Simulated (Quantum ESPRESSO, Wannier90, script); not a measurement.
# VS2: a test of exchange couplings that could not be completed, part 2 of 2

Aim: exchange couplings of VS2 from a Wannier model, and a test of them on the energies of other orders.

Quantum ESPRESSO, Wannier90 and TB2J; PBE, plane waves, collinear spins.

So far. Step 2 (Self-consistent run): The largest moment ends at 0.70 μB, far under the largest typed one. Step 5 (A changed input): Wannier90 stops at any keyword that it doesn't know. The line has to be spelt as in its list of keywords or removed.

### 9. Order ferro +

Level of this step: PBE plane-wave DFT, collinear spins, PseudoDojo norm-conserving scalar-relativistic potentials (Quantum ESPRESSO).

order.in reads:

```
&control
  calculation = 'scf', prefix = 'w', outdir = './tmp', pseudo_dir = './pseudo'
/
&system
  ibrav = 0, nat = 3, ntyp = 2
  ecutwfc = 71
  occupations = 'smearing', smearing = 'fd', degauss = 0.003675
  nspin = 2
  starting_magnetization(1) = 0.231
/
&electrons
  conv_thr = 1e-07, mixing_beta = 0.25, mixing_mode = 'local-TF', electron_maxstep = 100
/
CELL_PARAMETERS angstrom
 1.63427494 0.94354908 6.14134212
 -1.63427494 0.94354908 6.14134212
 0.00000000 -1.88709815 6.14134212
ATOMIC_SPECIES
 V 1.0 V.upf
 S 1.0 S.upf
ATOMIC_POSITIONS crystal
 V 0.00000000 0.00000000 0.00000000
 S 0.74390663 0.74390663 0.74390663
 S 0.25609337 0.25609337 0.25609337
K_POINTS automatic
 11 11 11 0 0 0
```

The run is started by

```
$ OMP_NUM_THREADS=1 mpirun -n 4 pw.x -nk 4 -in order.in > order.out
```

Output:

```text
[excerpt: banner, timings and solver notes left out]
[banner, memory and clock lines left out]
     bravais-lattice index     =            0
     lattice parameter (alat)  =      12.1410  a.u.
     unit-cell volume          =     383.4430 (a.u.)^3
     number of atoms/cell      =            3
     number of atomic types    =            2
     number of electrons       =        25.00
[...]
xc contribution           =     -35.53711011 Ry
     ewald contribution        =    -102.53548433 Ry
     total magnetization       =     0.80 Bohr mag/cell
     absolute magnetization    =     1.10 Bohr mag/cell
     convergence has been achieved in  13 iterations
     XML data file, charge density, pseudopotentials, collected wavefunctions
                                        0.00s GPU  (    3511 calls)
                                        0.00s GPU  (    3511 calls)
[key lines of the parts left out:]
!    total energy              =    -191.95379647 Ry
the Fermi energy is     7.8804 ev
```

Run time: 4.4 min. Hardware: 4 MPI ranks of Intel Xeon Platinum 8559C (Emerald Rapids), shared host; 17 min of CPU time.

The run ends ferromagnetic, with a largest moment of 0.77 μB and 0.001 eV an atom from the first run.

### 10. Order antiferro q=(0,0,1/2) +−

order.in reads:

```
&control
  calculation = 'scf', prefix = 'w', outdir = './tmp', pseudo_dir = './pseudo'
/
&system
  ibrav = 0, nat = 6, ntyp = 3
  ecutwfc = 71
  occupations = 'smearing', smearing = 'fd', degauss = 0.003675
  nspin = 2
  starting_magnetization(1) = 0.231
  starting_magnetization(2) = -0.231
/
&electrons
  conv_thr = 1e-07, mixing_beta = 0.25, mixing_mode = 'local-TF', electron_maxstep = 100
/
CELL_PARAMETERS angstrom
 1.63427494 0.94354908 6.14134212
 -1.63427494 0.94354908 6.14134212
 0.00000000 -3.77419631 12.28268424
ATOMIC_SPECIES
 V1 1.0 V.upf
 V2 1.0 V.upf
 S 1.0 S.upf
ATOMIC_POSITIONS crystal
 V1 0.00000000 0.00000000 0.00000000
 V2 0.00000000 0.00000000 0.50000000
 S 0.74390663 0.74390663 0.37195332
 S 0.74390663 0.74390663 0.87195331
 S 0.25609337 0.25609337 0.12804668
 S 0.25609337 0.25609337 0.62804669
K_POINTS automatic
 11 11 6 0 0 0
```

Output:

```text
[excerpt: banner, timings and solver notes left out]
[banner, memory and clock lines left out]
     bravais-lattice index     =            0
     lattice parameter (alat)  =      12.1410  a.u.
     unit-cell volume          =     766.8859 (a.u.)^3
     number of atoms/cell      =            6
     number of atomic types    =            3
     number of electrons       =        50.00
     number of Kohn-Sham states=           30
     kinetic-energy cutoff     =      71.0000  Ry
[...]
total energy              =    -383.90318166 Ry
     estimated scf accuracy    <       0.00000751 Ry
     total magnetization       =     0.00 Bohr mag/cell
     absolute magnetization    =     0.98 Bohr mag/cell
     iteration # 17     ecut=    71.00 Ry     beta= 0.25
     total energy              =    -383.90336777 Ry
     estimated scf accuracy    <       0.00000373 Ry
     total magnetization       =     0.00 Bohr mag/cell
     absolute magnetization    =     0.85 Bohr mag/cell
     iteration # 18     ecut=    71.00 Ry     beta= 0.25
     iteration # 18     ecut=    71.00 Ry     beta= 0.25
```

Run time: 34 min. Hardware: 4 MPI ranks.

The run was cut off at its time limit.

### 11. Order antiferro q=(1/2,1/2,1/2) +−

order.in reads:

```
&control
  calculation = 'scf', prefix = 'w', outdir = './tmp', pseudo_dir = './pseudo'
/
&system
  ibrav = 0, nat = 6, ntyp = 3
  ecutwfc = 71
  occupations = 'smearing', smearing = 'fd', degauss = 0.003675
  nspin = 2
  starting_magnetization(1) = 0.231
  starting_magnetization(2) = -0.231
/
&electrons
  conv_thr = 1e-07, mixing_beta = 0.25, mixing_mode = 'local-TF', electron_maxstep = 100
/
CELL_PARAMETERS angstrom
 3.26854988 1.88709815 12.28268424
 0.00000000 1.88709815 12.28268424
 1.63427494 -0.94354908 12.28268424
ATOMIC_SPECIES
 V1 1.0 V.upf
 V2 1.0 V.upf
 S 1.0 S.upf
ATOMIC_POSITIONS crystal
 V1 0.00000000 0.00000000 0.00000000
 V2 0.50000000 0.00000000 0.00000000
 S 0.62804669 0.74390663 0.74390663
 S 0.12804668 0.74390663 0.74390663
 S 0.87195331 0.25609337 0.25609337
 S 0.37195332 0.25609337 0.25609337
K_POINTS automatic
 11 11 11 0 0 0
```

Output:

```text
[excerpt: banner, timings and solver notes left out]
[banner, memory and clock lines left out]
     bravais-lattice index     =            0
     lattice parameter (alat)  =      24.2820  a.u.
     unit-cell volume          =     766.8859 (a.u.)^3
     number of atoms/cell      =            6
     number of atomic types    =            3
     number of electrons       =        50.00
     number of Kohn-Sham states=           30
     kinetic-energy cutoff     =      71.0000  Ry
[...]
total energy              =    -383.89357995 Ry
     estimated scf accuracy    <       0.06341495 Ry
     total magnetization       =    -0.00 Bohr mag/cell
     absolute magnetization    =     3.56 Bohr mag/cell
     iteration #  4     ecut=    71.00 Ry     beta= 0.25
     total energy              =    -383.89772956 Ry
     estimated scf accuracy    <       0.02005347 Ry
     total magnetization       =     0.00 Bohr mag/cell
     absolute magnetization    =     3.28 Bohr mag/cell
     iteration #  5     ecut=    71.00 Ry     beta= 0.25
     iteration #  5     ecut=    71.00 Ry     beta= 0.25
```

Run time: 21 min. Hardware: 4 MPI ranks.

The run was cut off at its time limit.

### 12. Summary of results

```yaml
test_of_the_couplings: not completed
```

Fewer than two orders converged with their typed signs and full moments, so there is no difference of energies to predict.

[Logs and program files are shortened in this print: banners, set-up blocks, solver, clock and traceback lines can be left out without a mark of their own.]

[Logs are printed without paths, hosts, clocks, repeated set-up lines and the standing remarks that a program may print on its own settings, such as how far it seeks lower states.]

[Hosts, paths, dates, database ids (printed as entryN), source tags and the programs' standing remarks are cut or masked in the printed files.]

[Where a cell is said to come from a database of computed structures, the database is the Materials Project.]

[Lattice constants of own cells that a recipe calls measured were typed without a cited source.]

[This study's Quantum ESPRESSO runs used version 7.5.]
